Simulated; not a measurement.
# CsGeCl3 (R3m): V_Cs, q = +1, part 2 of 2

Aim: the structure, spin and electronic states of V_Cs in CsGeCl3 (R3m) with charge +1. The model is a cell of 40 host atoms with 1 Cs taken out.

Plane-wave PAW DFT, PBEsol; relaxation and single points of a defect supercell at fixed charge in a uniform background.

So far: Starting point; Relaxation, PBEsol.

## (3) Levels and charges at this geometry

Level of this step: plane-wave PAW DFT, PBEsol; single point of a charged defect supercell on the structure relaxed with PBEsol.

This run also reports how far each state near the gap is spread, and the spin density at the nuclei.

qp1_M2.point/input.yaml reads:

```yaml
crystal:
  checkpoint: "../qp1_M2.relax.run"
  host: checkpoint
total_charge: 1
basis:
  ecutwfc: 420
  xc_grid: 2
hamiltonian:
  xc: pbesol
kpoints:
  mp_grid: { grid: [1, 1, 1], shift: [0.25, 0.25, 0.25] }
magnetization:
  spin_polarized: true
  initial_magnetization: 2
  spin_locking: { lock_magnetization: hard }
scf:
  occupations: { method: fixed }
  max_iter: 60
output:
  forces: true
  eigenvalues: true
  charged_corrections:
    epsilon: [5.05, 5.05, 4.92]
    static_epsilon: [20.45, 20.45, 16.14]
    defect_position: [0.499202, 0.499202, 0.499202]
  eigenstates: { localisation: true }
  populations: true
  efg: {}
checkpoint:
  read: "../qp1_M2.relax.run"
  write: "../qp1_M2.point.run"
  compress: false
  write_wavefunctions: false
  write_every: 100000
```

Command:

```console
dft run input.yaml --threads 4 --pin off --max-ram 6594MiB --backend cpu --events-out ev --progress --plain --runs-dir out
```

Numbers of over 12 decimals in the logs are rounded to 6 here.

The program printed:

```text
[...]
crystal.checkpoint: the structure is that of <dir>, a `relax` run, at its step 11: its result, under pbesol at a charge of 1 e; 39 atoms read, 0 with a starting moment; crystal.structure_sha256 for this input is
Cs: output.efg is read without spin–orbit coupling, which moves field gradients at and beside such atoms by some per cent and up to a factor of two; PAW files take it under magnetization.noncollinear and magnetization.spin_orbit
[...]
Crystal: 39 atoms, lattice volume = 1181.649 Å³
Basis set: ecut = 420 eV, 23073 PW (Γ), exchange–correlation on 144×144×144 points (8 copies of the dense FFT grid, shifted against one another)
Bands: 211, of which v1, the nominal top of the filled ones, is band 171 counted from 1 (170 counted from 0)
Symmetry: 1 space group operations
[...]
k-points: 1
[...]
Stability of the state it starts from, as read at its close in the collinear treatment: not read negative (Ritz values of 1 − χ₀K, real part plus size of imaginary part, from 1.0 to 1.3, by its mixing steps under no symmetry); [...]
Starting moments: Σ|m| = 2 μB on 39 of 39 sites; this step starts from the density that it was given
[...]
SCF iter   1: F=—  HF=-98641.433816 eV  |F-HF|=—  |Δ(HF+E_count)|=         —  Δρ=3.00e-7 (↑2.56e-7 ↓3.00e-7)  dr2=6.78e-9  dr2_m=9.52e-11  M=2.000 μB ∫|m|=2.098 μB  β_m=0.30  ethr=6.22e-12  ⟨swp⟩=3.5  Hψ=1051  notcnv=0
[...]
SCF iter   2: F=-98641.433816 eV  HF=-98641.433816 eV  |F-HF|=2.49e-9  |Δ(HF+E_count)|=  7.28e-11  Δρ=1.65e-7 (↑1.56e-7 ↓1.65e-7)  dr2=2.05e-9  dr2_m=2.28e-11  M=2.000 μB ∫|m|=2.098 μB  ethr=1.98e-12  ⟨swp⟩=2.0  Hψ=772  notcnv=0
SCF 1 converged in 2 iterations: F = -98641.433816 eV  dr2 = 2.05e-9
[...]
SCF converged after 2 iterations
[...]
Magnetization: 2.0000 μB (172.0000 up, 170.0000 down)
Absolute magnetization: 2.0377 μB (∫|ρ↑−ρ↓|, with the PAW one-centre terms)
[...]
Per-site moments (μB) at R_I (Å): [(0.113295, 0.959079), (0.056115, 0.959841), (0.049746, 0.959079), [... 36 left out ...]
Free energy (F): -98641.433816 eV
[...]
Internal energy: -98641.433816 eV  (E = F + TS)
E sigma→0 (E₀):  -98641.433816 eV
Fermi energy:    3.323210 (↑ 3.451158, ↓ 3.007113) eV
[...]
--- Forces (eV/Å), atoms counted from 1 ---
  atom   1  Ge     0.00488428     0.00387232     0.00240207
  atom   2  Cl    -0.00062507     0.00263781    -0.00361408
  [... 5 atoms left out ...]
  atom   8  Cl     0.00012575     0.00123678    -0.00269353
  atom   9  Cl    -0.00401328    -0.00002804    -0.00135577
  [... 2 atoms left out ...]
  atom  12  Cl    -0.00054235    -0.00733026     0.00888111
  [... 1 atom left out ...]
  atom  14  Cl     0.00673730    -0.00200825     0.00330388
  [... 4 atoms left out ...]
  atom  19  Cl     0.00424914     0.00682248     0.00227062
  [... 2 atoms left out ...]
  atom  22  Cl     0.00180275    -0.00751628     0.00447497
  atom  23  Cl     0.00551367    -0.00592991    -0.00324477
  [... 4 atoms left out ...]
  atom  28  Cl    -0.00836541     0.00303257     0.00870878
  [... 3 atoms left out ...]
  atom  32  Cl    -0.00353113    -0.00096079     0.00413624
  [... 7 atoms left out ...]
  max |Σ_I F_I| component: 1.43e-5 eV/Å
--- PAW observables at the nuclei: V_zz in 10²¹ V/m², potentials from the cell's mean, atoms counted from 1 ---
  [... 2 lines on atoms farther from the defect left out ...]
  atom   2  Cl V_zz =   +18.262877   η = 0.0560   by run symmetry: allowed
            electrostatic potential = -1773.527348 V   contact ρ = 24019.717233 e/Å³   contact ρ_s (e/Å³): all electrons +0.331710, valence +0.357950
  [... 10 lines on atoms farther from the defect left out ...]
  atom   8  Cl V_zz =   +16.943853   η = 0.1383   by run symmetry: allowed
[...]
atom   9  Cl V_zz =   +16.433321   η = 0.1288   by run symmetry: allowed
[...]
atom  12  Cl V_zz =   +16.460951   η = 0.1268   by run symmetry: allowed
[...]
atom  14  Cl V_zz =   +16.298489   η = 0.1135   by run symmetry: allowed
[...]
atom  19  Cl V_zz =   +17.649819   η = 0.0769   by run symmetry: allowed
[...]
atom  22  Cl V_zz =   +17.141232   η = 0.1311   by run symmetry: allowed
[...]
atom  23  Cl V_zz =   +18.039415   η = 0.1142   by run symmetry: allowed
[...]
atom  28  Cl V_zz =   +17.809843   η = 0.0996   by run symmetry: allowed
[...]
atom  32  Cl V_zz =   +19.479625   η = 0.0888   by run symmetry: allowed
[...]
F Makov-Payne    = n/a  (the rows are of the electrons' constant alone; dft place-levels tells what screens the charge)
[...]
--- Band table (eV) ---
[...]
--- Löwdin populations: 39 sites ---
  site symbol       q [e]    m [muB]
     0     Ge     13.4410     0.2134
     1     Cl      7.2917     0.0695
  [... 5 atoms left out ...]
     7     Cl      7.3030     0.0385
     8     Cl      7.3015     0.0300
  [... 2 atoms left out ...]
    11     Cl      7.3063     0.0236
  [... 1 atom left out ...]
    13     Cl      7.3063     0.0243
  [... 4 atoms left out ...]
    18     Cl      7.3011     0.0428
  [... 2 atoms left out ...]
    21     Cl      7.2946     0.0295
    22     Cl      7.2885     0.0388
  [... 4 atoms left out ...]
    27     Cl      7.2993     0.0329
  [... 3 atoms left out ...]
    31     Cl      7.2754     0.0453
  [... 7 atoms left out ...]
  spilling = 0.003696 (of n_electrons = 342.000000)
```

Wall time 22 s (4 threads of Arm Neoverse V2, shared host); peak memory 2.5 GiB; 84 s of CPU time.

From eigenstates.tsv, first k-point; energies on the run's zero. The participation number counts the atoms that a state is spread over, of 39; bands count from 0.

```
spin  band  energy (eV)  occupation  participation  largest share on  share
down   164        1.746        1.00           20.6              Cl12   0.10
down   165        2.340        1.00           24.4              Ge16   0.07
down   166        2.355        1.00           24.3              Ge31   0.07
down   167        2.529        1.00           24.3              Ge36   0.10
down   168        2.983        1.00           23.0              Ge31   0.08
down   169        3.007        1.00           16.8              Ge26   0.12
down   170        3.195        0.00           22.6               Ge1   0.09
down   171        3.604        0.00           24.5               Ge1   0.08
down   172        6.522        0.00           20.6              Ge26   0.09
down   173        6.527        0.00           20.5              Ge36   0.09
down   174        6.723        0.00           23.7               Ge1   0.08
  up   166        2.262        1.00           22.5              Ge26   0.09
  up   167        2.379        1.00           25.2              Ge36   0.09
  up   168        2.856        1.00           24.2              Ge31   0.07
  up   169        2.912        1.00           16.7              Ge26   0.12
  up   170        3.020        1.00           24.2               Ge1   0.08
  up   171        3.451        1.00           25.2               Ge1   0.07
  up   172        6.437        0.00           20.7              Ge36   0.09
  up   173        6.440        0.00           20.3              Ge36   0.09
  up   174        6.615        0.00           23.2               Ge1   0.09
  up   175        6.745        0.00           14.9               Ge6   0.14
  up   176        6.780        0.00           17.3              Ge36   0.12
```

Under PBEsol at one point at (¼, ¼, ¼), the highest filled state is spin up, spread over 25 of 39 atoms, and the lowest empty one, 0.26 eV below it, is spin down, spread over 23 of 39 atoms.

Löwdin populations of the atoms near the centre, and their excess over far atoms of the same element, which can also hold differences between inequivalent host sites (the log counts sites from 0):

```
atom  distance from the centre (Å)  electrons  excess
Cl32                          3.72      7.275  -0.048
Cl12                          3.77      7.306  -0.017
Cl22                          3.78      7.295  -0.029
Cl28                          3.81      7.299  -0.024
 Cl8                          3.82      7.303  -0.021
Cl23                          3.82      7.288  -0.035
Cl19                          3.83      7.301  -0.023
 Cl9                          3.86      7.302  -0.022
```

The largest moments in the atoms' spheres: Ge1 0.11, Ge36 0.09, Ge6 0.07, Ge31 0.06, Ge16 0.06, Ge21 0.06 μB.

Isotropic hyperfine couplings from the contact spin densities (Fermi contact term with core polarisation, no dipolar part), the largest:

```
atom  isotope  distance from the centre (Å)  contact spin density (e/Å³)  A (MHz)
 Ge1     73Ge                          4.40                         17.1   -198.3
Ge36     73Ge                          4.75                         12.9   -149.8
 Ge6     73Ge                          4.55                         8.77   -101.6
Ge16     73Ge                          4.64                         8.63   -100.0
Ge31     73Ge                          4.55                         8.52    -98.8
Ge21     73Ge                          4.44                         8.30    -96.1
Ge11     73Ge                          4.50                         4.90    -56.7
Ge26     73Ge                          4.60                         4.79    -55.5
 Cl2     35Cl                          3.87                        0.332     10.8
Cl24     35Cl                          6.33                        0.320     10.4
```

## (4) A run that was set up wrongly

The same state is set up once more, with less care.

qp1_M2.try0/input.yaml reads:

```yaml
crystal:
  lattice:
    - [7.45663536, 4.30509043, 6.13496406]
    - [-7.45663536, 4.30509043, 6.13496406]
    - [0.0, -8.61018086, 6.13496406]
  atoms:
    - { symbol: Ge, position: [0.26261041, 0.25753397, 0.2553498] }
    - { symbol: Cl, position: [0.24000236, 0.2401138, 0.47377976] }
    - { symbol: Cl, position: [0.24011406, 0.47587855, 0.23902562] }
    - { symbol: Cl, position: [0.48187314, 0.23840828, 0.23868047] }
[... 3 atom lines left out ...]
    - { symbol: Cl, position: [0.24441352, 0.47876504, 0.7553588] }
    - { symbol: Cl, position: [0.47912239, 0.24146397, 0.75859514] }
[... 2 atom lines left out ...]
    - { symbol: Cl, position: [0.24743925, 0.75282925, 0.48182328] }
[... 1 atom line left out ...]
    - { symbol: Cl, position: [0.48331143, 0.75908218, 0.23937575] }
[... 4 atom lines left out ...]
    - { symbol: Cl, position: [0.48075267, 0.75257327, 0.75335149] }
[... 2 atom lines left out ...]
    - { symbol: Cl, position: [0.75028714, 0.24415402, 0.4806137] }
    - { symbol: Cl, position: [0.75002543, 0.48509197, 0.23835758] }
[... 4 atom lines left out ...]
    - { symbol: Cl, position: [0.75021389, 0.48594475, 0.7535564] }
[... 3 atom lines left out ...]
    - { symbol: Cl, position: [0.74571008, 0.74633915, 0.48757971] }
[... 6 atom lines left out ...]
    - { symbol: Cl, position: [0.98368897, 0.74279846, 0.74172238] }
  host:
    repeats: [2, 2, 2]
    atoms:
      - { symbol: Cs, position: [0.99539205, 0.99539205, 0.99539205] }
      - { symbol: Ge, position: [0.50771041, 0.50771041, 0.50771041] }
      - { symbol: Cl, position: [0.4930849, 0.4930849, 0.96672776] }
      - { symbol: Cl, position: [0.4930849, 0.96672776, 0.4930849] }
      - { symbol: Cl, position: [0.96672776, 0.4930849, 0.4930849] }
total_charge: 1
basis:
  ecutwfc: 30
  xc_grid: 2
hamiltonian:
  xc: pbesol
kpoints:
  mp_grid: { grid: [1, 1, 1], shift: [0.25, 0.25, 0.25] }
magnetization:
  spin_polarized: true
  initial_magnetization: 2
  spin_locking: { lock_magnetization: hard }
scf:
  occupations: { method: fixed }
  max_iter: 60
output:
  forces: true
  eigenvalues: true
  charged_corrections:
    epsilon: [5.05, 5.05, 4.92]
    static_epsilon: [20.45, 20.45, 16.14]
    defect_position: [0.499202, 0.499202, 0.499202]
```

The program printed:

```text
[...]
Warning: basis.ecutwfc = 30 eV is below the records' recommended 420 eV, and the density's cutoff is lower with it unless basis.ecutrho_ratio is high enough to keep the records' density cutoff: compare with a run at a higher cutoff
[...]
Crystal: 39 atoms, lattice volume = 1181.649 Å³
Basis set: ecut = 30 eV, 461 PW (Γ), exchange–correlation on 40×40×40 points (8 copies of the dense FFT grid, shifted against one another)
Bands: 211, of which v1, the nominal top of the filled ones, is band 171 counted from 1 (170 counted from 0)
Symmetry: 1 space group operations
[...]
k-points: 1
[...]
Starting moments: Σ|m| = 2 μB on 39 of 39 sites
[...]
SCF iter   1: F=—  HF=-93738.515561 eV  |F-HF|=—  |Δ(HF+E_count)|=         —  Δρ=4.35e-1 (↑4.35e-1 ↓4.32e-1)  dr2=1.07e4  dr2_m=4.83e-2  M=2.000 μB ∫|m|=2.002 μB  β_m=0.30  ethr=3.10e-3  ⟨swp⟩=1.0  Hψ=886  notcnv=0
[...]
SCF iter  27: F=-85997.495866 eV  HF=-85997.495866 eV  |F-HF|=1.54e-9  |Δ(HF+E_count)|=  1.31e-10  Δρ=1.63e-7 (↑1.16e-7 ↓1.63e-7)  dr2=2.15e-9  dr2_m=1.52e-10  M=2.000 μB ∫|m|=2.113 μB  ethr=2.98e-12  ⟨swp⟩=2.0  Hψ=524  notcnv=0
SCF 1 converged in 27 iterations: F = -85997.495866 eV  dr2 = 2.15e-9
[...]
SCF converged after 27 iterations
[...]
Magnetization: 2.0000 μB (172.0000 up, 170.0000 down)
Absolute magnetization: 2.1120 μB (∫|ρ↑−ρ↓|, with the PAW one-centre terms)
[...]
Per-site moments (μB) at R_I (Å): [(0.000897714, 0.959079), (0.00398356, 0.959841), (0.00303049, 0.959079), [... 36 left out ...]
Free energy (F): -85997.495866 eV
[...]
Internal energy: -85997.495866 eV  (E = F + TS)
E sigma→0 (E₀):  -85997.495866 eV
Fermi energy:    12.617609 (↑ 12.593736, ↓ 12.617609) eV
[...]
--- Forces (eV/Å), atoms counted from 1 ---
  atom   1  Ge     1.42135491     0.54109984   -66.15183209
  atom   2  Cl    -0.96034326   -43.28266559    21.98601037
  [... 5 atoms left out ...]
  atom   8  Cl   -33.83754369    17.60652959    23.44390294
  atom   9  Cl    34.55861057    17.10089462    24.41667007
  [... 2 atoms left out ...]
  atom  12  Cl    -1.73807179   -35.48911489    22.43514395
  [... 1 atom left out ...]
  atom  14  Cl    27.64655590    20.37317995    22.13195001
  [... 4 atoms left out ...]
  atom  19  Cl    31.41895464    17.10941879    25.57216906
  [... 2 atoms left out ...]
  atom  22  Cl     3.47871762   -37.93465885    23.67130400
  atom  23  Cl   -28.31613328    20.27941242    21.00652132
  [... 4 atoms left out ...]
  atom  28  Cl   -27.56506911    14.28675545    22.93954016
  [... 3 atoms left out ...]
  atom  32  Cl    -0.64283595   -32.80199982    22.34563089
  [... 7 atoms left out ...]
  max |Σ_I F_I| component: 2.69e-1 eV/Å
[...]
--- Band table (eV) ---
[...]
```

The job ended after 5.9 s (4 threads; peak memory 0.44 GiB).

The run finished. A setting was moved off its sound value on purpose, so it serves as a test and not as the result.

The fault put into the input: a cutoff far too low.

What was changed: basis.ecutwfc = 30 (was 420).

From the caveats of place-levels on the PBEsol run of this state at one point at (¼, ¼, ¼), each cut to its opening words:

- charge +1 (2 μB): how wide its charge is, is not read beside other atoms or cores, and a band state would take no correction
- charge +1 (2 μB): its alignment with the host at atomic sites is doubtful: the mean over the far sites moves by +0.0600 eV from their farther parts to their nearer, more than [...]
- charge +1 (2 μB): the far atoms show a dipole or second moment of the defect's charge, for which the correction takes or leaves out 0.084 eV: further moments aren't read, and [...]
- charge +1 (2 μB): its sublattices stand up to 0.0922 Å off the host's, which by the two runs' forces adds about +0.01 eV to its energy against the host's, and moves the band [...]
- charge +1 (2 μB): its displacements don't fall off away from the defect: farther atoms stand 0.047 Å off the host's places
- charge +1 (2 μB): its moments are held at its close (magnetization.spin_locking), by a field of 0.128 eV a Bohr magneton, and its energy and levels are of the state that this [...]

## (5) Summary of results

```yaml
charge: +1
total_moment: 2.00 μB, locked in the input
energy_over_the_lowest_state_of_this_charge_uncorrected: 0.40 eV
energy_gained_in_the_first_finished_relaxation_of_this_state_as_set_up: 0.48 eV, from the randomly displaced start
largest_displacement_from_the_ideal_sites: 0.15 Å
atoms_nearest_to_the_centre: Cl 3.72, Cl 3.77, Cl 3.78, Cl 3.81, Cl 3.82, Cl 3.82, Cl 3.83, Cl 3.86, Cl 3.87, Cl 3.88 Å
highest_filled_state_at_the_first_k_point: spin up, spread over 25 of 39 atoms
lowest_empty_state_at_the_first_k_point: 0.26 eV below it, spin down, spread over 23 of 39 atoms
largest_moment_in_an_atom_s_sphere: 0.11 μB on Ge1
```

In words: At charge +1 the cell relaxes by 0.48 eV from its start (a figure that depends in part on that start) in its first finished relaxation; after the last one (PBEsol) atoms stand up to 0.15 Å from the ideal sites; at the first k-point the highest filled state is spread over 25 of 39 atoms and the lowest empty one lies 0.26 eV below it. place-levels (PBEsol) holds charge +1 at 0 μB (lowest) and 2 μB (0.38 eV over the lowest), and puts (+1/0) at 0.00 eV (with band filling) (no change of the lowest state) above the valence top, with a gap of 1.20 eV. Another run of this charge, with another spin or start, lies 0.40 eV lower under PBEsol at one point at (¼, ¼, ¼), so this is not the ground state. The energy fell by 0.478 eV from the randomly displaced start; against the sites as typed, Cl14 ends farthest off, by 0.15 Å, once the mean shift is taken out. Under PBEsol the spin or a carrier reads as spread out; as far as it is, those hyperfine couplings shrink as the cell grows and aren't those of a centre alone. Limits: one k-point off the zone centre stands for the whole zone; PBEsol makes the gap too small and tends to spread out bound carriers; spin–orbit coupling, which can matter with heavy atoms, is left out.

[Logs are printed without paths, hosts, clocks, repeated set-up lines and the standing remarks that a program may print on its own settings, such as how far it seeks lower states.]

[Hosts, paths, dates, database ids (printed as entryN), source tags and the programs' standing remarks are cut or masked in the printed files.]

[A defect's name tells the site on which it was built; relaxed atoms can leave that site.]

[For some hosts the program warned that the k-mesh of the response run may be too coarse for force constants and the static dielectric constant; such warnings are not shown here.]
